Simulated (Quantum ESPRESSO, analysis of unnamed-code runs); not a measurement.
## Al2O3 (R-3c):N_O (0), modes by finite differences (Quantum ESPRESSO)

Aim: the highest vibrational modes at N_O in Al2O3 (R-3c), charge 0, from forces under small displacements. Model: a cell of 80 host atoms with 1 O taken out and 1 N put in.

Calculated with Quantum ESPRESSO 7.5; Quantum ESPRESSO plane-wave DFT, PBE, GBRV 1.5 PBE potentials; relaxation and finite-displacement force constants of a defect supercell.

### Step 1. The structure

The cell holds 80 atoms: 32 Al, 47 O and 1 N. Cell: a = 10.377 Å, b = 10.377 Å, c = 10.377 Å, α = 55.3°, β = 55.3°, γ = 55.3°. It derives from Al2O3. Nearest the centre at fractional (0.625, 0.278, 0.472): N49 at 0.14 Å, Al41 at 1.84 Å, Al53 at 1.92 Å, Al2 at 1.97 Å, Al54 at 2.05 Å, O16 at 2.49 Å, O80 at 2.55 Å, O18 at 2.65 Å.

The host's cell was relaxed beforehand at this level; the supercell's shortest repeat is 9.6 Å, and it is sampled at the zone centre.

### Step 2. Relaxation

Harmonic modes want a structure without forces; the start is slightly displaced and has no symmetry.

pw.in reads:

```
&CONTROL
  calculation = 'relax'
  prefix = 'pwscf'
  outdir = './tmp'
  pseudo_dir = './pseudo'
  tprnfor = .true.
  disk_io = 'low'
  nstep = 90
  forc_conv_thr = 0.00047
  etot_conv_thr = 0.0001
/
&SYSTEM
  ibrav = 0
  nat = 80
  ntyp = 3
  ecutwfc = 45
  ecutrho = 360
  nbnd = 200
  occupations = 'smearing'
  smearing = 'fd'
  degauss = 0.00073499
  nspin = 2
  starting_magnetization(1) = 0.1667
  starting_magnetization(2) = 0.0833
  starting_magnetization(3) = 0.1
  tot_magnetization = 1
  nosym = .true.
/
&ELECTRONS
  conv_thr = 8d-08
  electron_maxstep = 100
  mixing_beta = 0.3
/
&IONS
  ion_dynamics = 'bfgs'
/
ATOMIC_SPECIES
Al    26.9815 al_pbe_v1.uspp.F.UPF
O     15.9990 o_pbe_v1.2.uspp.F.UPF
N     14.0070 n_pbe_v1.2.uspp.F.UPF
CELL_PARAMETERS angstrom
   4.8160606224    2.7805539493    8.7613177564
  -4.8160606224    2.7805539493    8.7613177564
   0.0000000000   -5.5611078986    8.7613177564
ATOMIC_POSITIONS angstrom
Al     0.0000184523    0.0044811831    8.5092438425
Al    -0.0667943879   -0.0341003089   11.1252355501
[... 4 atom lines left out ...]
O     -1.6992719781   -0.1326193577    5.4481975722
[... 3 atom lines left out ...]
Al    -0.0229520365   -2.7877202484   12.8793370024
[... 1 atom line left out ...]
Al    -0.0004878256   -2.7672881013    6.3142724647
Al    -0.0016755292   -2.7788969871    9.0102363292
[... 1 atom line left out ...]
O      1.5547177862   -2.6028239560   12.0557634670
[... 1 atom line left out ...]
O      0.7192873406   -1.2758829396    9.8651328198
[... 1 atom line left out ...]
O     -0.9234682495   -1.3686991358   12.0366769813
[... 4 atom lines left out ...]
O     -1.4815008963   -0.0014593039    9.8753377007
O     -0.7269356157    1.4986450650   12.0412832767
[... 5 atom lines left out ...]
Al    -2.3922484158   -1.3903579681   19.9696775335
[... 5 atom lines left out ...]
O     -1.6629550225    0.0977711542   14.2359536344
[... 2 atom lines left out ...]
Al     2.4147282977    1.3459498482   12.8851190517
Al     2.3780641168    1.3733058626   15.5857105169
[... 1 atom line left out ...]
Al     2.4193813888    1.3775945192    9.0209644689
O      3.3434715422   -0.0230525241    9.8752197072
O      4.1004095556    1.5025661927   12.0427031710
O      0.7348786697    1.2623733982    9.8729612774
O      3.1371636064    2.8930623847    9.8445830300
N      1.6237981546   -0.2091056780   12.1410921136
O      1.4722420347    2.7950427736   12.0470117841
[... 2 atom lines left out ...]
Al     2.3046372099   -1.4507904192   10.8277396656
Al     2.3576878200   -1.4693340087   13.4152379558
O      3.3626163571   -2.8023643138   14.2340135265
[... 1 atom line left out ...]
O      0.7369250154   -1.5024816386   14.2258566821
O      3.1521287478    0.1051868314   14.2349978061
[... 3 atom lines left out ...]
Al    -0.0045280141    2.7782822946   19.9612601215
Al     0.0176476248    2.7907616139   10.7094243534
Al    -0.0084535709    2.7598244185   13.4041814298
O      0.9479736699    1.3881663487   14.2452696118
[... 5 atom lines left out ...]
Al    -0.0001860808    0.0125959122   21.6306755847
[... 1 atom line left out ...]
Al    -0.0036870461    0.0005780215   15.0714364935
[... 3 atom lines left out ...]
O     -1.6857392825   -0.1265759197   18.6207313512
[... 2 atom lines left out ...]
O     -0.9401885600    1.3892247449   20.6993898849
K_POINTS gamma
```

The run is started by

```bash
OMP_NUM_THREADS=1 mpirun -n 4 pw.x -in pw.in > pw.out
```

Log:

```text
[shortened: banners, details of potentials and solvers, and blank lines are left out]
     gamma-point specific algorithms are used
     one sub-group per band group will be used
     scalapack distributed-memory algorithm (size of sub-group:  2*  2 procs)
     bravais-lattice index     =            0
     lattice parameter (alat)  =      19.6101  a.u.
     unit-cell volume          =    4750.5135 (a.u.)^3
     number of atoms/cell      =           80
     number of atomic types    =            3
     number of electrons       =       383.00 (up: 192.00, down: 191.00)
     number of Kohn-Sham states=          200
     kinetic-energy cutoff     =      45.0000  Ry
     charge density cutoff     =     360.0000  Ry
     scf convergence threshold =      8.0E-08
     mixing beta               =       0.3000
     number of iterations used =            8  plain     mixing
     energy convergence thresh.=      1.0E-04
     force convergence thresh. =      4.7E-04
     Exchange-correlation= SLA  PW   PBE  PBE
                           (   1   4   3   4   0   0   0)
     nstep                     =           90
     crystal axes: (cart. coord. in units of alat)
               a(1) = (   0.464099   0.267948   0.844284 )
               a(2) = (  -0.464099   0.267948   0.844284 )
               a(3) = (   0.000000  -0.535896   0.844284 )
     PseudoPot. # 1 for Al read from file:
     al_pbe_v1.uspp.F.UPF
     Pseudo is Ultrasoft + core correction, Zval =  3.0
[...]
PseudoPot. # 2 for O  read from file:
     o_pbe_v1.2.uspp.F.UPF
     Pseudo is Ultrasoft + core correction, Zval =  6.0
[...]
PseudoPot. # 3 for N  read from file:
     n_pbe_v1.2.uspp.F.UPF
     Pseudo is Ultrasoft + core correction, Zval =  5.0
     atomic species   valence    mass     pseudopotential
     Al                3.00    26.98150     Al( 1.00)
     O                 6.00    15.99900     O ( 1.00)
     N                 5.00    14.00700     N ( 1.00)
     Starting magnetic structure
     atomic species   magnetization
     Al              0.167
     O               0.083
     N               0.100
     No symmetry found
     site n.     atom                  positions (alat units)
         1        Al     tau(   1) = (   0.0000018   0.0004318   0.8199929  )
         2        Al     tau(   2) = (  -0.0064366  -0.0032861   1.0720829  )
         3        Al     tau(   3) = (   0.0000869   0.0019372   0.1864647  )
         4        Al     tau(   4) = (  -0.0008969   0.0007081   0.4465527  )
[...]
number of k points=     1  Fermi-Dirac smearing, width (Ry)=  0.0007
                       cart. coord. in units 2pi/alat
        k(    1) = (   0.0000000   0.0000000   0.0000000), wk =   1.0000000
     Dense  grid:   273920 G-vectors     FFT dimensions: ( 120, 120, 120)
     Smooth grid:    96819 G-vectors     FFT dimensions: (  90,  90,  90)
     Generating pointlists ...
     new r_m :   0.0711 (alat units)  1.3948 (a.u.) for type    1
     new r_m :   0.0711 (alat units)  1.3948 (a.u.) for type    2
     new r_m :   0.0754 (alat units)  1.4785 (a.u.) for type    3
     starting charge     382.9210, renormalised to     383.0000
     Self-consistent Calculation
     iteration #  1     ecut=    45.00 Ry     beta= 0.30
     total energy              =   -1760.78048140 Ry
     estimated scf accuracy    <      16.72734758 Ry
     total magnetization       =     1.00 Bohr mag/cell
     absolute magnetization    =     2.71 Bohr mag/cell
     iteration #  2     ecut=    45.00 Ry     beta= 0.30
     total energy              =   -1762.54033170 Ry
     estimated scf accuracy    <       1.54258946 Ry
     total magnetization       =     1.00 Bohr mag/cell
[...]
[... 92 further cycles ...]
[...]
iteration #  6     ecut=    45.00 Ry     beta= 0.30
     total energy              =   -1763.05132960 Ry
     estimated scf accuracy    <          1.3E-09 Ry
     total magnetization       =     1.00 Bohr mag/cell
     absolute magnetization    =     1.08 Bohr mag/cell
     iteration #  7     ecut=    45.00 Ry     beta= 0.30
     Magnetic moment per site  (integrated on atomic sphere of radius R)
     atom   1 (R=0.071)  charge=  0.3280  magn= -0.0000
     atom   2 (R=0.071)  charge=  0.3366  magn= -0.0008
     atom   3 (R=0.071)  charge=  0.3264  magn= -0.0000
     atom   4 (R=0.071)  charge=  0.3263  magn=  0.0000
[...]
End of self-consistent calculation
 ------ SPIN UP ------------
          k = 0.0000 0.0000 0.0000 ( 12117 PWs)   bands (ev):
   -11.6898 -10.7550 -10.7418 -10.6243 -10.6222 -10.6121 -10.6106 -10.6013
   -10.5980 -10.5884 -10.5718 -10.3774  -9.9721  -9.9528  -9.9094  -9.7416
    -9.7375  -9.6896  -9.5792  -9.5719  -9.5484  -9.4743  -9.3246  -9.3176
    -9.3018  -9.2424  -9.2291  -9.2265  -9.2217  -9.2140  -9.2095  -9.2067
[...]
------ SPIN DOWN ----------
          k = 0.0000 0.0000 0.0000 ( 12117 PWs)   bands (ev):
   -11.6832 -10.7485 -10.7372 -10.6215 -10.6183 -10.6105 -10.6090 -10.5937
   -10.5881 -10.5804 -10.5617 -10.3605  -9.9626  -9.9476  -9.8978  -9.7363
    -9.7274  -9.6861  -9.5709  -9.5635  -9.5401  -9.4701  -9.3168  -9.3104
    -9.2979  -9.2377  -9.2272  -9.2159  -9.2103  -9.2092  -9.2021  -9.1979
[...]
the spin up/dw Fermi energies are     9.4163    8.5327 ev
!    total energy              =   -1763.05132961 Ry
     estimated scf accuracy    <          2.7E-10 Ry
     smearing contrib. (-TS)   =       0.00000000 Ry
     internal energy E=F+TS    =   -1763.05132961 Ry
     The total energy is F=E-TS. E is the sum of the following terms:
     one-electron contribution =    -316.65051964 Ry
     hartree contribution      =     436.18374729 Ry
     xc contribution           =    -496.86385459 Ry
     ewald contribution        =   -1385.72070267 Ry
     total magnetization       =     1.00 Bohr mag/cell
     absolute magnetization    =     1.08 Bohr mag/cell
     convergence has been achieved in   7 iterations
     Forces acting on atoms (cartesian axes, Ry/au):
     atom    1 type  1   force =    -0.00004032   -0.00020557   -0.00002923
     atom    2 type  1   force =    -0.00022322    0.00006256   -0.00011835
     atom    3 type  1   force =    -0.00032299   -0.00021255    0.00017903
     atom    4 type  1   force =     0.00007210    0.00009454    0.00016310
[...]
Total force =     0.003292     Total SCF correction =     0.000035
     Energy error            =      3.0E-05 Ry
     Gradient error          =      6.7E-04 Ry/Bohr
     number of scf cycles    =  12
     number of bfgs steps    =  11
     energy             old  =   -1763.0512993158 Ry
     energy             new  =   -1763.0513296066 Ry
     CASE: energy            _new < energy            _old
     new trust radius        =       0.0023474346 bohr
     new conv_thr            =       0.0000000008 Ry
ATOMIC_POSITIONS (angstrom)
Al              -0.0067632198       -0.0096421406        8.5005954458
Al              -0.0392087107        0.0142736721       11.1674235315
Al              -0.0136754687       -0.0060925448        1.9410064949
Al              -0.0020092070        0.0025755376        4.6272706794
[...]
Generating pointlists ...
     Self-consistent Calculation
     iteration #  1     ecut=    45.00 Ry     beta= 0.30
     total energy              =   -1763.05134384 Ry
     estimated scf accuracy    <       0.00000629 Ry
     total magnetization       =     1.00 Bohr mag/cell
     absolute magnetization    =     1.08 Bohr mag/cell
     iteration #  2     ecut=    45.00 Ry     beta= 0.30
     total energy              =   -1763.05134323 Ry
     estimated scf accuracy    <       0.00000197 Ry
     total magnetization       =     1.00 Bohr mag/cell
[...]
iteration #  5     ecut=    45.00 Ry     beta= 0.30
     total energy              =   -1763.05134359 Ry
     estimated scf accuracy    <          4.9E-09 Ry
     total magnetization       =     1.00 Bohr mag/cell
     absolute magnetization    =     1.08 Bohr mag/cell
     iteration #  6     ecut=    45.00 Ry     beta= 0.30
     Magnetic moment per site  (integrated on atomic sphere of radius R)
     atom   1 (R=0.071)  charge=  0.3280  magn= -0.0000
     atom   2 (R=0.071)  charge=  0.3365  magn= -0.0008
     atom   3 (R=0.071)  charge=  0.3265  magn= -0.0000
     atom   4 (R=0.071)  charge=  0.3263  magn=  0.0000
[...]
End of self-consistent calculation
 ------ SPIN UP ------------
          k = 0.0000 0.0000 0.0000 ( 12117 PWs)   bands (ev):
   -11.6899 -10.7550 -10.7420 -10.6241 -10.6222 -10.6123 -10.6111 -10.6011
   -10.5982 -10.5886 -10.5723 -10.3775  -9.9724  -9.9527  -9.9094  -9.7415
    -9.7377  -9.6899  -9.5792  -9.5719  -9.5485  -9.4745  -9.3246  -9.3176
    -9.3022  -9.2424  -9.2292  -9.2264  -9.2217  -9.2139  -9.2098  -9.2068
[...]
------ SPIN DOWN ----------
          k = 0.0000 0.0000 0.0000 ( 12117 PWs)   bands (ev):
   -11.6833 -10.7485 -10.7374 -10.6213 -10.6182 -10.6107 -10.6095 -10.5940
   -10.5880 -10.5804 -10.5622 -10.3606  -9.9628  -9.9474  -9.8978  -9.7362
    -9.7276  -9.6864  -9.5709  -9.5636  -9.5403  -9.4703  -9.3167  -9.3104
    -9.2983  -9.2377  -9.2274  -9.2156  -9.2104  -9.2093  -9.2021  -9.1981
[...]
the spin up/dw Fermi energies are     9.4161    8.5325 ev
!    total energy              =   -1763.05134359 Ry
     estimated scf accuracy    <          5.5E-10 Ry
     smearing contrib. (-TS)   =       0.00000000 Ry
     internal energy E=F+TS    =   -1763.05134359 Ry
     The total energy is F=E-TS. E is the sum of the following terms:
     one-electron contribution =    -316.65813250 Ry
     hartree contribution      =     436.18706417 Ry
     xc contribution           =    -496.86399586 Ry
     ewald contribution        =   -1385.71627941 Ry
     total magnetization       =     1.00 Bohr mag/cell
     absolute magnetization    =     1.08 Bohr mag/cell
     convergence has been achieved in   6 iterations
     Forces acting on atoms (cartesian axes, Ry/au):
     atom    1 type  1   force =     0.00004943   -0.00002816   -0.00003682
     atom    2 type  1   force =     0.00006569    0.00008432    0.00005314
     atom    3 type  1   force =    -0.00024296   -0.00020803    0.00004134
     atom    4 type  1   force =    -0.00009901   -0.00003915    0.00017115
[...]
Total force =     0.002211     Total SCF correction =     0.000053
     Energy error            =      1.4E-05 Ry
     Gradient error          =      3.9E-04 Ry/Bohr
     bfgs converged in  13 scf cycles and  12 bfgs steps
     (criteria: energy <  1.0E-04 Ry, force <  4.7E-04 Ry/Bohr)
     End of BFGS Geometry Optimization
     Final energy             =   -1763.0513435929 Ry
Begin final coordinates
ATOMIC_POSITIONS (angstrom)
Al              -0.0067632198       -0.0096421406        8.5005954458
Al              -0.0392087107        0.0142736721       11.1674235315
Al              -0.0136754687       -0.0060925448        1.9410064949
Al              -0.0020092070        0.0025755376        4.6272706794
[...]
End final coordinates
   JOB DONE.
```

Elapsed: 22 min, on 4 MPI ranks of Arm Neoverse N1, shared host; peak memory 1.7 GiB; 88 min of CPU time.

Relaxation path:

```tsv
step	energy less that of the first step (eV)
0	0.0000
1	-0.7558
2	-1.0564
3	-1.1175
4	-1.1611
5	-1.1768
6	-1.1860
7	-1.1908
8	-1.1938
9	-1.1954
10	-1.1962
11	-1.1966
12	-1.1968
```

The atoms that moved most (Å):

```tsv
atom	dx	dy	dz	length
N49	0.020	0.126	-0.096	0.160
O16	0.114	-0.104	-0.015	0.155
Al54	0.101	0.086	-0.032	0.137
Al53	0.058	0.011	-0.118	0.132
O80	0.026	-0.026	0.113	0.119
Al41	-0.016	0.078	0.039	0.088
Al2	0.028	0.048	0.042	0.070
O69	-0.041	-0.020	0.025	0.053
```

From the first step to the last the energy fell by 1.197 eV, and the largest move was 0.16 Å (N49).

### Step 3. Displaced atoms

Forces at +u and −u give one row of force constants by a central difference; the threshold is tighter, since small differences of forces are read.

5 atoms, the light atom and those nearest to it (Al2, Al41, N49, Al53 and Al54) are moved by ±0.015 Å along x, y and z, one at a time: 30 runs. The first:

pw.in reads:

```
&CONTROL
  calculation = 'scf'
  prefix = 'pwscf'
  outdir = './tmp'
  pseudo_dir = './pseudo'
  tprnfor = .true.
  disk_io = 'low'
/
&SYSTEM
  ibrav = 0
  nat = 80
  ntyp = 3
  ecutwfc = 45
  ecutrho = 360
  nbnd = 200
  occupations = 'smearing'
  smearing = 'fd'
  degauss = 0.00073499
  nspin = 2
  starting_magnetization(1) = 0.1667
  starting_magnetization(2) = 0.0833
  starting_magnetization(3) = 0.1
  tot_magnetization = 1
  nosym = .true.
/
&ELECTRONS
  conv_thr = 2d-09
  electron_maxstep = 100
  mixing_beta = 0.3
  startingpot = 'file'
  startingwfc = 'file'
/
ATOMIC_SPECIES
Al    26.9815 al_pbe_v1.uspp.F.UPF
O     15.9990 o_pbe_v1.2.uspp.F.UPF
N     14.0070 n_pbe_v1.2.uspp.F.UPF
CELL_PARAMETERS angstrom
   4.8160606224    2.7805539493    8.7613177564
  -4.8160606224    2.7805539493    8.7613177564
   0.0000000000   -5.5611078986    8.7613177564
ATOMIC_POSITIONS angstrom
Al    -0.0067632198   -0.0096421406    8.5005954458
Al    -0.0242087107    0.0142736721   11.1674235315
[... 38 atom lines left out ...]
Al     2.3989999727    1.4235979615   12.9239046980
[... 7 atom lines left out ...]
N      1.6434443599   -0.0829878907   12.0454118300
[... 3 atom lines left out ...]
Al     2.3622593458   -1.4397520354   10.7100301361
Al     2.4589583564   -1.3831113796   13.3831878663
[... 25 atom lines left out ...]
O     -0.9143137963    1.3632716540   20.8127932011
K_POINTS gamma
```

Log:

```text
[shortened: banners, details of potentials and solvers, and blank lines are left out]
[banner, memory and clock lines left out]
     gamma-point specific algorithms are used
     one sub-group per band group will be used
     bravais-lattice index     =            0
     lattice parameter (alat)  =      19.6101  a.u.
     unit-cell volume          =    4750.5135 (a.u.)^3
     number of atoms/cell      =           80
     number of atomic types    =            3
     number of electrons       =       383.00 (up: 192.00, down: 191.00)
     number of Kohn-Sham states=          200
     kinetic-energy cutoff     =      45.0000  Ry
     charge density cutoff     =     360.0000  Ry
     scf convergence threshold =      2.0E-09
     mixing beta               =       0.3000
     number of iterations used =            8  plain     mixing
     Exchange-correlation= SLA  PW   PBE  PBE
                           (   1   4   3   4   0   0   0)
     crystal axes: (cart. coord. in units of alat)
[...]
total energy              =   -1763.05108216 Ry
     estimated scf accuracy    <       0.00068089 Ry
     total magnetization       =     1.00 Bohr mag/cell
[...]
iteration #  8     ecut=    45.00 Ry     beta= 0.30
[...]
k = 0.0000 0.0000 0.0000 ( 12117 PWs)   bands (ev):
   -11.6888 -10.7549 -10.7397 -10.6227 -10.6195 -10.6110 -10.6104 -10.6011
[...]
k = 0.0000 0.0000 0.0000 ( 12117 PWs)   bands (ev):
   -11.6821 -10.7481 -10.7350 -10.6186 -10.6166 -10.6095 -10.6085 -10.5949
[...]
the spin up/dw Fermi energies are     9.4171    8.5335 ev
!    total energy              =   -1763.05116382 Ry
     estimated scf accuracy    <          8.0E-10 Ry
[...]
total magnetization       =     1.00 Bohr mag/cell
     absolute magnetization    =     1.08 Bohr mag/cell
     convergence has been achieved in   8 iterations
     Forces acting on atoms (cartesian axes, Ry/au):
     atom    1 type  1   force =    -0.00152495    0.00001214   -0.00005859
[...]
Total force =     0.015200     Total SCF correction =     0.000057
```

Elapsed: 97 s, on 4 MPI ranks; peak memory 1.3 GiB; 6.4 min of CPU time.

Force on N49 when it is itself moved (eV/Å):

```tsv
move	Fx	Fy	Fz
−x	0.2849	0.0073	0.0934
+x	-0.2697	-0.0188	-0.0713
−y	0.0122	0.2547	0.0531
+y	-0.0140	-0.2693	-0.0424
−z	0.0847	0.0431	0.2088
+z	-0.0800	-0.0525	-0.1924
```

The 30 runs took 52 min together.

### Step 4. The modes

The force constants among the moved atoms are symmetrised, corrected on the diagonal by the sum over all atoms, weighted by the masses and diagonalised.

Frequencies (cm⁻¹): 320, 352, 358, 375, 396, 408, 410, 419, 454, 468, 482, 486, 524, 623, 726.

The highest, neighbours within 1.3 cm⁻¹ together:

```tsv
mode (cm⁻¹)	modes	mostly on	share
726	1	N49	0.80
623	1	N49	0.72
524	1	4 Al atoms	0.94
486	1	4 Al atoms	0.85
482	1	4 Al atoms	1.00
468	1	4 Al atoms	0.82
454	1	4 Al atoms	1.00
419	1	4 Al atoms	0.83
```

With one mass changed (modes that lie mostly on that atom and can be followed):

```tsv
atom	new mass (u)	mode (cm⁻¹)	with the new mass (cm⁻¹)	old over new
N49	15.000	726	707	1.027
N49	15.000	623	608	1.024
```

### Step 5. Results

```
atoms displaced      : 5
highest modes        : 726, 623, 524, 486 cm⁻¹
highest mode lies on : N49, share 0.80
```

The highest mode lies at 726 cm⁻¹, with a share of 0.80 on N49. In the relaxed cell the nearest neighbours of N49 are Al2 at 1.90 Å, Al41 at 1.90 Å and Al53 at 2.03 Å. A mass of 15.00 u on N49 moves the 726 cm⁻¹ mode to 707 cm⁻¹, a ratio of 1.027 against 1.035 for the atom alone on a fixed wall. The host's spectrum isn't part of this session; modes inside it are discrete here only because the other atoms are held. The runs told in this session's steps took 75 min of wall time together, on 4 MPI ranks. Limits: harmonic modes at zero temperature, one cell at the zone centre, and PBE's own bond lengths, which move frequencies by a few per cent; hydrogen in a bridge or a short hydrogen bond is strongly anharmonic, and modes on the outer displaced atoms depend on the cut.

[Logs are printed without paths, hosts, clocks, repeated set-up lines and the standing remarks that a program may print on its own settings, such as how far it seeks lower states.]

[Hosts, paths, dates, database ids (printed as entryN), source tags and the programs' standing remarks are cut or masked in the printed files.]
